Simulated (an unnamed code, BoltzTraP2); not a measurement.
# CuI (Marshite): gap and masses at several levels of theory

Wanted: gap, extrema and masses of CuI (Marshite) under several levels of theory at one cell.

Method: DFT LDA, scalar-relativistic, plane waves, PAW, in the first sound run; inputs show where later runs differ, in the unnamed code.

The database entry behind the starting cell differs from later determinations by our own check (about 0.15 % long (mineral sample)), so it need not match the best structure at ambient conditions.

## (1) The structure

It takes space group F-43m (No. 216, cubic). The conventional cell has a = 6.063 Å, b = 6.063 Å, c = 6.063 Å, α = 90.00°, β = 90.00°, γ = 90.00°. Nearest to Cu lie 4 I at 2.63 Å. Nearest to I lie 4 Cu at 2.63 Å. Farther neighbours and most contacts between anions are not listed.

## (2) Run at the given cell

The cell keeps its given size, so that the results do not carry the functional's error in volume. Symmetry or small forces leave the ions in place.

Input file input.yaml:

```yaml
crystal:
  lattice:
    - [0.0, 3.0315, 3.0315]
    - [3.0315, 0.0, 3.0315]
    - [3.0315, 3.0315, 0.0]
  atoms:
    - { symbol: Cu, position: [0.75, 0.75, 0.75] }
    - { symbol: I, position: [0.0, 0.0, 0.0] }
kpoints:
  mp_grid: { grid: [8, 8, 8] }
hamiltonian:
  xc: lda
scf:
  occupations: { method: gaussian, width: 0.02 }
output:
  forces: true
  stress: true
  eigenvalues: true
  populations: true
  write_density: true
  write_potential: true
  elf: true
  volumetric_format: npy
```

Started as:

```sh
> dft run input.yaml --threads 4 --pin off --max-ram 9216MiB --backend cpu --events-out ev --progress --plain --runs-dir out
```

Numbers of over 12 decimals in the logs are rounded to 6 here.

Output:

```text
Engine: dft, aarch64-unknown-linux-gnu
Pseudopotentials: kind: paw
Pseudopotential: Cu, paw, valence charge 19, recommended cutoff 420 eV (normal), Cu.paw
Pseudopotential: I, paw, valence charge 17, recommended cutoff 420 eV (normal), I.paw
Functional definition: SPW92
  exchange = slater_x
  correlation = pw_c
Crystal: 2 atoms, lattice volume = 55.719 Å³
Basis set: ecut = 420 eV, 1067 PW (Γ)
[...]
k-point 1: bands = [... 14 lower, 5.8588, 7.1112, 7.6547, 7.6547, 9.4465, 12.5130, 12.8640, 12.8640]
  k-point 2: bands = [... 14 lower, 5.8557, 6.4486, 7.3948, 7.3948, 9.9088, 13.1468, 13.2007, 13.2007]
  k-point 28: bands = [... 14 lower, 5.8179, 5.9466, 6.1155, 6.4702, 12.2280, 12.3594, 13.7111, 14.0811]
--- Löwdin populations: 2 sites ---
  site symbol       q [e]
     0     Cu     18.5628
     1      I     17.2554
  spilling = 0.005049 (of n_electrons = 36.000000)
[key lines of the parts left out:]
SCF converged after 6 iterations
Free energy (F): -13911.717197 eV
Fermi energy:    8.241886 eV
P = ⅓ Tr σ = -4.4241 GPa (-44.241 kbar)
```

It took 1.2 s on 4 threads of Arm Neoverse V2, shared host; peak memory 0.37 GiB.

This step gave:

```
free energy                         : -13911.7172 eV
pressure                            : -4.424 GPa
energy per atom                     : -6955.8586 eV
volume per atom                     : 27.86 Å³
VBM k                               : 0, 0, 0
CBM k                               : 0, 0, 0
gap on the ground-state mesh        : 0.9378 eV
direct gap on the ground-state mesh : 0.9378 eV
```

At this level the gap is 0.94 eV on the k-mesh of the self-consistent run, which can miss the band edges.

## (3) Effective masses

The curvature is taken from levels at small steps around each extremum, in 13 directions and at two step lengths.

input.yaml, the sections that differ from step 2:

```yaml
scf:
  occupations: { method: gaussian, width: 0.01 }
  n_extra_bands: 8
output:
  eigenvalues: true
  eigenstates:
    kpoints:
      - [0.0, 0.0, 0.0]
      - [0.0, 0.003859826, 0.003859826]
      - [0.003859826, 0.0, 0.003859826]
      - [0.003859826, 0.003859826, 0.0]
      - [0.002729309, 0.002729309, 0.005458618]
      - [-0.002729309, 0.002729309, 0.0]
      - [0.002729309, 0.005458618, 0.002729309]
      - [-0.002729309, 0.0, 0.002729309]
      [... 98 more points cut here ...]
checkpoint:
  read: start.run
  write: ck
  compress: false
  write_wavefunctions: false
  write_every: 100000
# crystal, kpoints, hamiltonian: as in step 2
```

Output:

```text
[...]
Crystal: 2 atoms, lattice volume = 55.719 Å³
Basis set: ecut = 420 eV, 1067 PW (Γ)
Bands: 26, of which v1, the nominal top of the filled ones, is band 18 counted from 1 (17 counted from 0)
Symmetry: 24 space group operations
[...]
k-points: 29 of 512 (time reversal used)
[...]
--- Band table (eV; the first three rows and the last of 29) ---
  k-point 0: bands = [... 14 lower, 5.8649, 7.7726, 7.7726, 7.7726, 8.7105, 12.6457, 12.6457, 12.6457, ... 4 higher]
  k-point 1: bands = [... 14 lower, 5.8587, 7.1111, 7.6546, 7.6546, 9.4465, 12.5130, 12.8639, 12.8639, ... 4 higher]
  k-point 2: bands = [... 14 lower, 5.8556, 6.4485, 7.3947, 7.3947, 9.9088, 13.1467, 13.2007, 13.2007, ... 4 higher]
  k-point 28: bands = [... 14 lower, 5.8178, 5.9465, 6.1154, 6.4701, 12.2280, 12.3594, 13.7111, 14.0810, ... 4 higher]
[key lines of the parts left out:]
SCF converged after 3 iterations
Free energy (F): -13911.717197 eV
Fermi energy:    8.241638 eV
```

It took 3.7 s on 4 threads; peak memory 0.36 GiB.

Numbers from this step:

```
gap                                 : 0.9379 eV
gap on the ground-state mesh        : 0.9379 eV
direct gap on the ground-state mesh : 0.9379 eV
least direct gap at the extrema     : 0.9379 eV
```

Principal masses from central differences at 0.008 and 0.03 1/Å; none where several bands meet, where no mass tensor could be fitted or where the gap at the point is too small for a parabola. Band extrema:

```
      band  point  k1  k2  k3  valleys in the zone  degeneracy  E - E_VBM (eV)  direct gap there (eV)  m1 (m_e)  m2 (m_e)  m3 (m_e)  DOS mass of one valley (m_e)  conductivity mass (m_e)  non-parabolicity (1/eV)
conduction      Γ   0   0   0                    1           1          0.9379                 0.9379      0.13      0.13      0.13                          0.13                     0.13                        -
   valence      Γ   0   0   0                    1           3               0                 0.9379         -         -         -                             -                        -                        -
```

The refined gap is 0.938 eV, within a few meV of the value on the ground-state mesh. The valence top is threefold here, which spin–orbit coupling would split.

## (4) Self-consistent run, PBE

This step: DFT PBE, scalar-relativistic, plane waves, PAW (unnamed code).

input.yaml, the sections that differ from step 3:

```yaml
hamiltonian:
  xc: pbe
scf:
  occupations: { method: gaussian, width: 0.01 }
output:
  forces: true
  stress: true
  eigenvalues: true
  populations: true
# crystal, kpoints: as in step 3
# checkpoint: removed
```

Output:

```text
[...]
Crystal: 2 atoms, lattice volume = 55.719 Å³
Basis set: ecut = 420 eV, 1067 PW (Γ), exchange–correlation on 60×60×60 points (8 copies of the dense FFT grid, shifted against one another)
Bands: 22, of which v1, the nominal top of the filled ones, is band 18 counted from 1 (17 counted from 0)
Symmetry: 24 space group operations
[...]
k-points: 29 of 512 (time reversal used)
[...]
k-point 1: bands = [... 14 lower, 6.3010, 7.5366, 8.0402, 8.0402, 9.9700, 12.9383, 13.2500, 13.2500]
  k-point 2: bands = [... 14 lower, 6.2981, 6.8846, 7.7853, 7.7853, 10.4107, 13.5877, 13.5877, 13.6261]
  k-point 28: bands = [... 14 lower, 6.2584, 6.3903, 6.5586, 6.9002, 12.6410, 12.8092, 14.1679, 14.5412]
--- Löwdin populations: 2 sites ---
  site symbol       q [e]
     0     Cu     18.5492
     1      I     17.2720
  spilling = 0.004965 (of n_electrons = 36.000000)
[key lines of the parts left out:]
SCF converged after 6 iterations
Free energy (F): -14138.365868 eV
Fermi energy:    8.716605 eV
P = ⅓ Tr σ = 0.3146 GPa (3.146 kbar)
```

It took 1.6 s on 4 threads; peak memory 0.37 GiB.

This step gave:

* free energy: -14138.3659 eV
* pressure: 0.3146 GPa
* energy per atom: -7069.1829 eV
* gap on the ground-state mesh: 1.121 eV
* direct gap on the ground-state mesh: 1.121 eV

For the gap on the ground-state mesh, step 2 gave 0.938 eV; this run, with PBE and smearing width 0.01 eV, gives 1.12 eV.

## (5) Effective masses, PBE

Against step 3, at the same geometry, the functional changes.

input.yaml, the sections that differ from step 4:

```yaml
scf:
  occupations: { method: gaussian, width: 0.01 }
  n_extra_bands: 8
output:
  eigenvalues: true
  eigenstates:
    kpoints:
      - [0.0, 0.0, 0.0]
      - [0.0, 0.003859826, 0.003859826]
      - [0.003859826, 0.0, 0.003859826]
      - [0.003859826, 0.003859826, 0.0]
      - [0.002729309, 0.002729309, 0.005458618]
      - [-0.002729309, 0.002729309, 0.0]
      - [0.002729309, 0.005458618, 0.002729309]
      - [-0.002729309, 0.0, 0.002729309]
      [... 98 more points cut here ...]
checkpoint:
  read: start.run
  write: ck
  compress: false
  write_wavefunctions: false
  write_every: 100000
# crystal, kpoints, hamiltonian: as in step 4
```

Total energies of two functionals don't compare.

Output:

```text
Warning: checkpoint.read: basis.xc_grid differs: saved 2, current 1 (points along each axis for each point of the dense box; where the key is left out runs that use forces, runs that use the stress, dielectric runs by a finite field, finite-displacement phonons, runs of phonons.displacement_patterns under a GGA or a meta-GGA, phonons by method: dfpt, dielectric runs by the response, runs on support functions, runs on [...]
[...]
--- Band table (eV; the first three rows and the last of 29) ---
  k-point 0: bands = [... 14 lower, 6.3072, 8.1558, 8.1558, 8.1558, 9.2773, 13.0319, 13.0319, 13.0319, ... 4 higher]
  k-point 1: bands = [... 14 lower, 6.3010, 7.5366, 8.0402, 8.0402, 9.9700, 12.9382, 13.2500, 13.2500, ... 4 higher]
  k-point 2: bands = [... 14 lower, 6.2981, 6.8846, 7.7853, 7.7853, 10.4107, 13.5877, 13.5877, 13.6261, ... 4 higher]
  k-point 28: bands = [... 14 lower, 6.2583, 6.3903, 6.5586, 6.9002, 12.6410, 12.8091, 14.1679, 14.5411, ... 4 higher]
[key lines of the parts left out:]
SCF converged after 3 iterations
Free energy (F): -14138.365870 eV
Fermi energy:    8.716598 eV
```

It took 3.6 s on 4 threads; peak memory 0.36 GiB; 14 s of CPU time.

Numbers from this step:

```yaml
gap: 1.121 eV
least_direct_gap_at_the_extrema: 1.121 eV
```

Principal masses from central differences at 0.008 and 0.03 1/Å; none where several bands meet, where no mass tensor could be fitted or where the gap at the point is too small for a parabola. Band extrema:

```
      band  point  k1  k2  k3  valleys in the zone  degeneracy  E - E_VBM (eV)  direct gap there (eV)  m1 (m_e)  m2 (m_e)  m3 (m_e)  DOS mass of one valley (m_e)  conductivity mass (m_e)  non-parabolicity (1/eV)
conduction      Γ   0   0   0                    1           1           1.121                  1.121      0.15      0.15      0.15                          0.15                     0.15                        -
   valence      Γ   0   0   0                    1           3               0                  1.121         -         -         -                             -                        -                        -
```

The gap goes from 0.94 eV at the first level to 1.12 eV.

## (6) Self-consistent run, PBEsol

The same cell under PBEsol, so that only the level of theory changes.

This step: DFT PBEsol, scalar-relativistic, plane waves, PAW (unnamed code).

input.yaml, the sections that differ from step 5:

```yaml
hamiltonian:
  xc: pbesol
scf:
  occupations: { method: gaussian, width: 0.01 }
output:
  forces: true
  stress: true
  eigenvalues: true
  populations: true
# crystal, kpoints: as in step 5
# checkpoint: removed
```

Output:

```text
[...]
Crystal: 2 atoms, lattice volume = 55.719 Å³
Basis set: ecut = 420 eV, 1067 PW (Γ), exchange–correlation on 60×60×60 points (8 copies of the dense FFT grid, shifted against one another)
Bands: 22, of which v1, the nominal top of the filled ones, is band 18 counted from 1 (17 counted from 0)
Symmetry: 24 space group operations
[...]
k-points: 29 of 512 (time reversal used)
[...]
k-point 1: bands = [... 14 lower, 6.1260, 7.3638, 7.8857, 7.8857, 9.7267, 12.7256, 13.0596, 13.0596]
  k-point 2: bands = [... 14 lower, 6.1229, 6.7106, 7.6281, 7.6281, 10.1779, 13.3844, 13.3967, 13.3967]
  k-point 28: bands = [... 14 lower, 6.0758, 6.2150, 6.3850, 6.7288, 12.4713, 12.5648, 13.9386, 14.2952]
--- Löwdin populations: 2 sites ---
  site symbol       q [e]
     0     Cu     18.5540
     1      I     17.2625
  spilling = 0.005097 (of n_electrons = 36.000000)
[key lines of the parts left out:]
SCF converged after 6 iterations
Free energy (F): -14021.260542 eV
Fermi energy:    8.506499 eV
P = ⅓ Tr σ = -2.5960 GPa (-25.960 kbar)
```

Elapsed: 1.2 s, on 4 threads; peak memory 0.37 GiB.

Numbers from this step:

* free energy: -14021.2605 eV
* pressure: -2.596 GPa
* energy per atom: -7010.6303 eV
* gap on the ground-state mesh: 1.007 eV
* direct gap on the ground-state mesh: 1.007 eV

Against step 4 (now PBEsol), the gap on the ground-state mesh goes from 1.12 to 1.01 eV.

## (7) Curvature at the band edges, PBEsol

The geometry of step 5 again, with the functional changed.

input.yaml, the sections that differ from step 6:

```yaml
scf:
  occupations: { method: gaussian, width: 0.01 }
  n_extra_bands: 8
output:
  eigenvalues: true
  eigenstates:
    kpoints:
      - [0.0, 0.0, 0.0]
      - [0.0, 0.003859826, 0.003859826]
      - [0.003859826, 0.0, 0.003859826]
      - [0.003859826, 0.003859826, 0.0]
      - [0.002729309, 0.002729309, 0.005458618]
      - [-0.002729309, 0.002729309, 0.0]
      - [0.002729309, 0.005458618, 0.002729309]
      - [-0.002729309, 0.0, 0.002729309]
      [... 98 more points cut here ...]
checkpoint:
  read: start.run
  write: ck
  compress: false
  write_wavefunctions: false
  write_every: 100000
# crystal, kpoints, hamiltonian: as in step 6
```

Output:

```text
[...]
Crystal: 2 atoms, lattice volume = 55.719 Å³
Basis set: ecut = 420 eV, 1067 PW (Γ)
Bands: 26, of which v1, the nominal top of the filled ones, is band 18 counted from 1 (17 counted from 0)
Symmetry: 24 space group operations
[...]
k-points: 29 of 512 (time reversal used)
[...]
--- Band table (eV; the first three rows and the last of 29) ---
  k-point 0: bands = [... 14 lower, 6.1322, 8.0027, 8.0027, 8.0027, 9.0099, 12.8403, 12.8403, 12.8403, ... 4 higher]
  k-point 1: bands = [... 14 lower, 6.1259, 7.3636, 7.8856, 7.8856, 9.7266, 12.7255, 13.0596, 13.0596, ... 4 higher]
  k-point 2: bands = [... 14 lower, 6.1227, 6.7105, 7.6280, 7.6280, 10.1778, 13.3842, 13.3967, 13.3967, ... 4 higher]
  k-point 28: bands = [... 14 lower, 6.0757, 6.2149, 6.3848, 6.7287, 12.4713, 12.5646, 13.9385, 14.2951, ... 4 higher]
[key lines of the parts left out:]
SCF converged after 3 iterations
Free energy (F): -14021.260542 eV
Fermi energy:    8.506381 eV
```

Elapsed: 3.6 s, on 4 threads; peak memory 0.36 GiB.

This step gave:

```yaml
gap: 1.007 eV
least_direct_gap_at_the_extrema: 1.007 eV
```

Principal masses from central differences at 0.008 and 0.03 1/Å; none where several bands meet, where no mass tensor could be fitted or where the gap at the point is too small for a parabola. Band extrema:

```
      band  point  k1  k2  k3  valleys in the zone  degeneracy  E - E_VBM (eV)  direct gap there (eV)  m1 (m_e)  m2 (m_e)  m3 (m_e)  DOS mass of one valley (m_e)  conductivity mass (m_e)  non-parabolicity (1/eV)
conduction      Γ   0   0   0                    1           1           1.007                  1.007     0.138     0.138     0.138                         0.138                    0.138                        -
   valence      Γ   0   0   0                    1           3               0                  1.007         -         -         -                             -                        -                        -
```

The gap goes from 0.94 eV at the first level to 1.01 eV.

[end of part 1 of 2]

[Launcher and loader lines and one remark on files are left out of these logs.]

[Logs are printed without paths, hosts, clocks, repeated set-up lines and the standing remarks that a program may print on its own settings, such as how far it seeks lower states.]

[Hosts, paths, dates, database ids (printed as entryN), source tags and the programs' standing remarks are cut or masked in the printed files.]
